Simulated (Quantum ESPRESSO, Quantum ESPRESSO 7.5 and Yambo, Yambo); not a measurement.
**PbSe (Clausthalite): Bethe-Salpeter spectra with Yambo**

How far does the k mesh set the exciton binding of PbSe (Clausthalite)?

Main program and level: Quantum ESPRESSO 7.5 and Yambo 5.3.0; PBE and many-body steps on it, plane waves.

## Step 1: Set-up

The structure is cubic, space group Fm-3m (No. 225). The conventional cell has a = 6.121 Å, b = 6.121 Å, c = 6.121 Å, α = 90.00°, β = 90.00°, γ = 90.00°. Pb has 6 Se at 3.06 Å nearest. Nearest to Se lie 6 Pb at 3.06 Å. Farther neighbours and most contacts between anions are not listed.

The cell and positions come from the Crystallography Open Database and are kept as given unless a step says otherwise. Spin-orbit coupling is left out unless a step names it.

## Step 2: Empty states on the mesh, 4×4×4 mesh, 107 bands

This step: Quantum ESPRESSO 7.5; DFT, PBE, plane waves, norm-conserving pseudopotentials.

The sums over transitions need many empty states on a uniform mesh; this step solves for them.

The input, pw.in:

```
&control
  calculation = 'nscf'
  prefix = 'x'
  outdir = 'o'
  pseudo_dir = 'pseudo'
/
&system
  ibrav = 0
  nat = 2
  ntyp = 2
  ecutwfc = 104.0
  nbnd = 107
  force_symmorphic = .true.
/
&electrons
  conv_thr = 1e-9
  electron_maxstep = 80
  diago_full_acc = .true.
  diago_thr_init = 5e-6
/
ATOMIC_SPECIES
  Pb 207.2 Pb.upf
  Se 78.971 Se.upf
CELL_PARAMETERS angstrom
  -0.0000000000 3.0606500000 3.0606500000
  3.0606500000 -0.0000000000 3.0606500000
  3.0606500000 3.0606500000 -0.0000000000
ATOMIC_POSITIONS crystal
  Pb 0.0000000000 0.0000000000 0.0000000000
  Se 0.5000000000 0.5000000000 0.5000000000
K_POINTS automatic
  4 4 4 0 0 0
```

Launch:

```
$ OMP_NUM_THREADS=1 mpirun -n 4 pw.x -nk 4 -in pw.in > pw.out
```

What it wrote:

```text
Program PWSCF v.7.5 starts

     This program is part of the open-source Quantum ESPRESSO suite
     for quantum simulation of materials; please cite
         "P. Giannozzi et al., J. Phys.:Condens. Matter 21 395502 (2009);
         "P. Giannozzi et al., J. Phys.:Condens. Matter 29 465901 (2017);
         "P. Giannozzi et al., J. Chem. Phys. 152 154105 (2020);
     in publications or presentations arising from this work. More details at

     Atomic positions and unit cell read from directory:
     o/x.save/

     Message from routine setup:
[...]
-196.7043-136.1826-136.1826-136.1826-128.8480 -70.5360 -70.5359 -70.5359
[...]
65.8415  66.1852  67.2631  67.2631  69.1512  69.1512  70.7849  71.0787
    71.0787  71.6820  72.8257  73.3405  73.9001  73.9001  73.9739  74.8332
    74.8332  76.8727  76.8727

          k = 0.3536 0.0000 0.0000 (  6971 PWs)   bands (ev):

     [... further k-points ...]

     highest occupied, lowest unoccupied level (ev):    10.8961   11.1937

     XML data file, pseudopotentials, collected wavefunctions

=------------------------------------------------------------------------------=
   JOB DONE.
=------------------------------------------------------------------------------=
```

Elapsed: 11 s, on 4 MPI ranks of Arm Neoverse V2, shared host; peak memory 0.49 GiB; 44 s of CPU time.

This step gave:

- gap: 0.2975 eV
- k of the valence top: 0, 0, -0.5
- k of the conduction bottom: 0, 0, -0.5
- least direct gap: 0.2975 eV
- k points computed: 8
- lowest point of the top converged band, above the valence top: 65.0102 eV

On this mesh the gap is 0.298 eV.

The density comes from a self-consistent run that is not shown.

## Step 3: Conversion and set-up

This step: Yambo 5.3.0; conversion and set-up on PBE, plane waves, norm-conserving pseudopotentials.

The states are converted to the many-body program's format and the q mesh is built.

Launch:

```
$ (cd o/x.save; p2y > p2y.log; mv SAVE ../..); yambo > setup.log
```

What it wrote:

```text
 Yambo, version 5.3.0

 [02] CORE Variables Setup
 =========================

  [02.01] Unit cells
  ==================

  Cell kind             :  FCC
  Atoms in the cell     :  Pb  Se
  number of Pb atoms    :  1
  number of Se atoms    :  1

  List of atomic masses
  Mass of Pb    :  207.2000
  Mass of Se    :  78.97100

  List of atomic coordinates    : [cc]
  Pb1       :  0.000000  0.000000  0.000000  order 1
  Se1       :  5.783790  5.783790  5.783790  order 2

  Alat factors          :  5.783790  5.783790  5.783790 [a.u.]
  Direct lattice volume :  386.9614 [a.u.]
[...]
==========================================

 IBZ Q-points                                      :   8
 BZ  Q-points                                      :   64

 K/Q-points units:
 rlu = crystal or reduced units; cc = cartesian coordinates; iku = interal k-units

 Q [1]          [rlu]:  0.000000  0.000000  0.000000
 Q [2]          [rlu]: -0.51579E-17 -0.51579E-17  0.25000
 Q [3]          [rlu]:  0.10316E-16  0.10316E-16 -0.50000
[...]
Q [7]          [rlu]: -0.18607E-16 -0.50000     -0.50000
 Q [8]          [rlu]:  0.250000 -0.500000 -0.250000

  [03.01] X indexes
  =================

   [03.01.01] Sigma indexes
   ========================

 [06] Game Over & Game summary
```

## Step 4: Screening and self-energy, 4×4×4 mesh, 107 bands, screening to 149.7 eV

G0W0 replaces the xc potential by the self-energy, built once from these orbitals. Only a window of levels is corrected, while the sums run over the empty bands that the input names.

This step: G0W0 on PBE, plane waves, norm-conserving pseudopotentials.

The input, gw1.in:

```
HF_and_locXC
gw0
dyson
ppa
em1d
rim_cut
RandQpts= 1000000
RandGvec= 1 RL
EXXRLvcs= 104 Ry
VXCRLvcs= 416 Ry
Chimod= "HARTREE"
% BndsRnXp
 1 | 107 |
%
NGsBlkXp= 11 Ry
% LongDrXp
 1 | 1 | 1 |
%
% GbndRnge
 1 | 107 |
%
DysSolver= "n"
ExtendOut
PPAPntXp= 27.21138 eV
% QPkrange
 3 | 3 | 22 | 25 |
 1 | 1 | 22 | 25 |
%
```

Launch:

```
$ OMP_NUM_THREADS=1 mpirun -n 4 yambo -F gw1.in -J gw1 -C gw1 > gw1.log
```

What it wrote:

```text
 Yambo, version 5.3.0

 [02] CORE Variables Setup
 =========================

  [... cell, symmetries and grids as in the set-up ...]

  [02.05] Energies & Occupations
  ==============================

  [X] === General ===
  [X] Electronic Temperature                        :  0.000000  0.000000 [eV K]
  [X] Bosonic    Temperature                        :  0.000000  0.000000 [eV K]
  [X] Finite Temperature mode                       : no
  [X] El. density                                   :  0.80221E+24 [cm-3]
[...]
QP @ state[ 1 ] b range                          :  22  25
   QP @ state[ 2 ] K range                          :  3  3
   QP @ state[ 2 ] b range                          :  22  25
   GF energies kind                                 : Perdew, Burke & Ernzerhof(X)+Perdew, Burke & Ernzerhof(C)
   GF WF`s kind                                     : Perdew, Burke & Ernzerhof(X)+Perdew, Burke & Ernzerhof(C)
   Xs energies kind                                 : Perdew, Burke & Ernzerhof(X)+Perdew, Burke & Ernzerhof(C)
   Xs WF`s kind                                     : Perdew, Burke & Ernzerhof(X)+Perdew, Burke & Ernzerhof(C)

 [11] Game Over & Game summary
```

Numbers from this step:

```yaml
g0w0_gap_on_the_points_computed: 0.3212 eV
starting_gap_on_the_mesh: 0.2975 eV
k_of_the_valence_top: 0, 0, -0.5
k_of_the_conduction_bottom: 0, 0, -0.5
least_direct_g0w0_gap_on_the_computed_points: 0.3212 eV
```

The gap on the mesh goes from 0.30 eV to 0.32 eV, a correction of +0.02 eV.

The gap opens by 0.024 eV; the next steps shift the empty bands rigidly by 0.024 eV. The exciton steps add spin-orbit coupling, which this shift does not hold.

## Step 5: Empty states on the mesh, 4×4×4 mesh, 72 bands

This step: Quantum ESPRESSO 7.5; DFT, PBE with spin-orbit coupling, plane waves, norm-conserving pseudopotentials.

pw.in, as its differences from that of step 2:

```diff
@@ -11,4 +11,6 @@
   ecutwfc = 104.0
-  nbnd = 107
+  nbnd = 72
   force_symmorphic = .true.
+  noncolin = .true.
+  lspinorb = .true.
 /
```

Launch:

```
$ OMP_NUM_THREADS=1 mpirun -n 4 pw.x -nk 4 -in pw.in > pw.out
```

What it wrote:

```text
[banner, memory and clock lines left out]
Program PWSCF v.7.5 starts

     Atomic positions and unit cell read from directory:
     o/x.save/

     Message from routine setup:
     using ibrav=0 with symmetry is DISCOURAGED, use correct ibrav instead

     G-vector sticks info

     bravais-lattice index     =            0
     lattice parameter (alat)  =       8.1795  a.u.
     unit-cell volume          =     386.9614 (a.u.)^3
     number of atoms/cell      =            2
     number of atomic types    =            2
     number of electrons       =        46.00
[...]
k =-0.3536-0.3536 0.3536 (  6934 PWs)   bands (ev):

  -196.7766-196.7766-140.2502-140.2502-134.3785-134.3785-134.3785-134.3785
  -128.2820-128.2820 -86.7174 -86.7174 -64.3873 -64.3873 -64.3873 -64.3873
[...]
21.1107  21.1107  21.2227  21.2227  22.7144  22.7144  22.8257  22.8257
    26.5081  26.5081  27.1054  27.1054  28.3916  28.3916  29.0215  29.0215

          k = 0.3536 0.0000 0.0000 (  6971 PWs)   bands (ev):

     [... further k-points ...]

     highest occupied, lowest unoccupied level (ev):    10.7015   10.8936

     XML data file, pseudopotentials, collected wavefunctions
```

Wall time 10 s (4 MPI ranks); peak memory 0.64 GiB; 40 s of CPU time.

This step gave:

```
gap                                                           : 0.1921 eV
k of the valence top                                          : 0, 0, -0.5
k of the conduction bottom                                    : 0, 0, -0.5
least direct gap                                              : 0.1921 eV
k points computed                                             : 8
lowest point of the top converged band, above the valence top : 15.29 eV
```

On this mesh the gap is 0.192 eV.

The density comes from a self-consistent run that is not shown, made with spin-orbit coupling and fully relativistic files.

## Step 6: Conversion and set-up

This step: Yambo 5.3.0; conversion and set-up on PBE with spin-orbit coupling, plane waves, norm-conserving pseudopotentials.

Launch:

```
$ (cd o/x.save; p2y > p2y.log; mv SAVE ../..); yambo > setup.log
```

What it wrote:

```text
 Yambo, version 5.3.0

 [02] CORE Variables Setup
 =========================

  [02.01] Unit cells
  ==================

  Cell kind             :  FCC
  Atoms in the cell     :  Pb  Se
  number of Pb atoms    :  1
  number of Se atoms    :  1

  List of atomic masses
  Mass of Pb    :  207.2000
  Mass of Se    :  78.97100

  List of atomic coordinates    : [cc]
  Pb1       :  0.000000  0.000000  0.000000  order 1
  Se1       :  5.783790  5.783790  5.783790  order 2

  Alat factors          :  5.783790  5.783790  5.783790 [a.u.]
  Direct lattice volume :  386.9614 [a.u.]
[...]
==========================================

 IBZ Q-points                                      :   8
 BZ  Q-points                                      :   64

 K/Q-points units:
 rlu = crystal or reduced units; cc = cartesian coordinates; iku = interal k-units

 Q [1]          [rlu]:  0.000000  0.000000  0.000000
 Q [2]          [rlu]: -0.51579E-17 -0.51579E-17  0.25000
 Q [3]          [rlu]:  0.10316E-16  0.10316E-16 -0.50000
[...]
Q [7]          [rlu]: -0.18607E-16 -0.50000     -0.50000
 Q [8]          [rlu]:  0.250000 -0.500000 -0.250000

  [03.01] X indexes
  =================

   [03.01.01] Sigma indexes
   ========================

 [06] Game Over & Game summary
```

[end of part 1 of 3]

[Paths, hosts, dates, memory and timing lines, banners, echoed tables and standing remarks are left out of the program output.]

[Logs are printed without paths, hosts, clocks, repeated set-up lines and the standing remarks that a program may print on its own settings, such as how far it seeks lower states.]

[Runs of the session that timed out or met a known fault of the program may be left out.]

[Hosts, paths, dates, database ids (printed as entryN), source tags and the programs' standing remarks are cut or masked in the printed files.]
